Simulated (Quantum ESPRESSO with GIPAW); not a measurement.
# 15N shielding of BN under strain

GIPAW runs (PBEsol, plane-wave PAW from pslibrary 1.0.0 recipes, cutoffs 55 and 340 Ry, one 9×9×9 mesh for all shielding runs; Quantum ESPRESSO with GIPAW, a patched development version; no spin-orbit coupling, no macroscopic shape term) on BN, space group R3m before straining. The cell below is strained along the z axis of the cell given, with the other two held, and the atoms were let relax in pw.x at each strain but kept their fractional coordinates.

```xyz
2
Lattice="1.2511 0.7223 3.3729 -1.2511 0.7223 3.3729 0.0000 -1.4447 3.3729" Properties=species:S:1:pos:R:3 pbc="T T T"
N     0.0000    0.0000    6.7517
B     0.0000    0.0000    0.0033
```

The cell is a computed entry of the Materials Project; it need not be the form that is stable at ambient conditions.

The bonds are those of N (atom 1; bound to B3). One row is withheld.

```csv
strain (%),mean bond (Å),σ_iso N (ppm),σ_iso B (ppm),span N (ppm)
-2,1.4447,104.82,58.57,226.3
-1.5,1.4447,105.01,58.60,226.0
-1,1.4447,105.20,58.62,225.8
0,1.4447,105.55,58.68,225.3
+0.5,1.4447,?,?,?
+1,1.4447,105.89,58.73,224.8
+2,1.4447,106.21,58.79,224.3
```

**Task.** Fit σ_iso of N against strain, judge whether a straight line is enough, and predict the withheld row at +0.5 %.

1. With n = 6: Σx = -1.500, Σy = 632.68, Σx² = 12.2500, Σxy = -154.045.

2. Slope b = (nΣxy − ΣxΣy)/(nΣx² − (Σx)²) = 0.35 ppm per %, intercept a = (Σy − bΣx)/n = 105.53 ppm.

3. Residuals (run less line), in the order of the table: -0.02, -0.00, +0.01, +0.02, +0.01, -0.02 ppm. They bend in one sense; the largest is 1.4 % of the range of σ, so a line serves for most purposes and a parabola takes up the rest: σ = 105.55 + 0.347 x − 0.009 x², with residuals of 0.01 ppm or less.

4. At +0.5 % (inside the fitted range) the line gives 105.71 ppm and the parabola 105.72 ppm.

5. The run gives:

```csv
strain (%),mean bond (Å),σ_iso N (ppm),σ_iso B (ppm),span N (ppm)
+0.5,1.4447,105.73,58.71,225.0
```

Prediction less run: the line misses by -0.02 ppm, the parabola by -0.01 ppm. By the parabola, a strain of +1 % changes σ of N by +0.34 ppm and one of −1 % by -0.36 ppm; the mean slope is +0.35 ppm per %. The shift moves the opposite way, scaled by the slope of a reference line. Over the table σ of B goes from 58.57 to 58.79 ppm. Zero strain is the database's lattice with relaxed atoms, not this functional's rest cell, and neither cutoff nor mesh was tested for the slopes. The omitted shape term, common to all sites, changes with strain too. This build of gipaw.x prints that it is not audited and that its numbers are no references by themselves.

Wall times in the study that this comes from, which may hold more runs than are used here (PBEsol, BN, 2 atoms, k-mesh 9×9×9, cutoff 55 Ry), all on 4 MPI ranks of Arm Neoverse V1, shared host:

| program | run | runs | wall time |
| --- | --- | --- | --- |
| Quantum ESPRESSO's pw.x | SCF | 7 | 6.8 to 8.3 s each |
| Quantum ESPRESSO's gipaw.x | NMR shieldings | 7 | 63 to 65 s each |

Each time is that of one step. Some steps read the files of earlier runs, which need not all be listed here.

[Banner, clock, file and message-heading lines were taken out of the pw.x and gipaw.x logs.]

[Logs are printed without paths, hosts, clocks, repeated set-up lines and the standing remarks that a program may print on its own settings, such as how far it seeks lower states.]

[Hosts, paths, dates, database ids (printed as entryN), source tags and the programs' standing remarks are cut or masked in the printed files.]

[This study's Quantum ESPRESSO runs used a patched development version (8.0dev).]
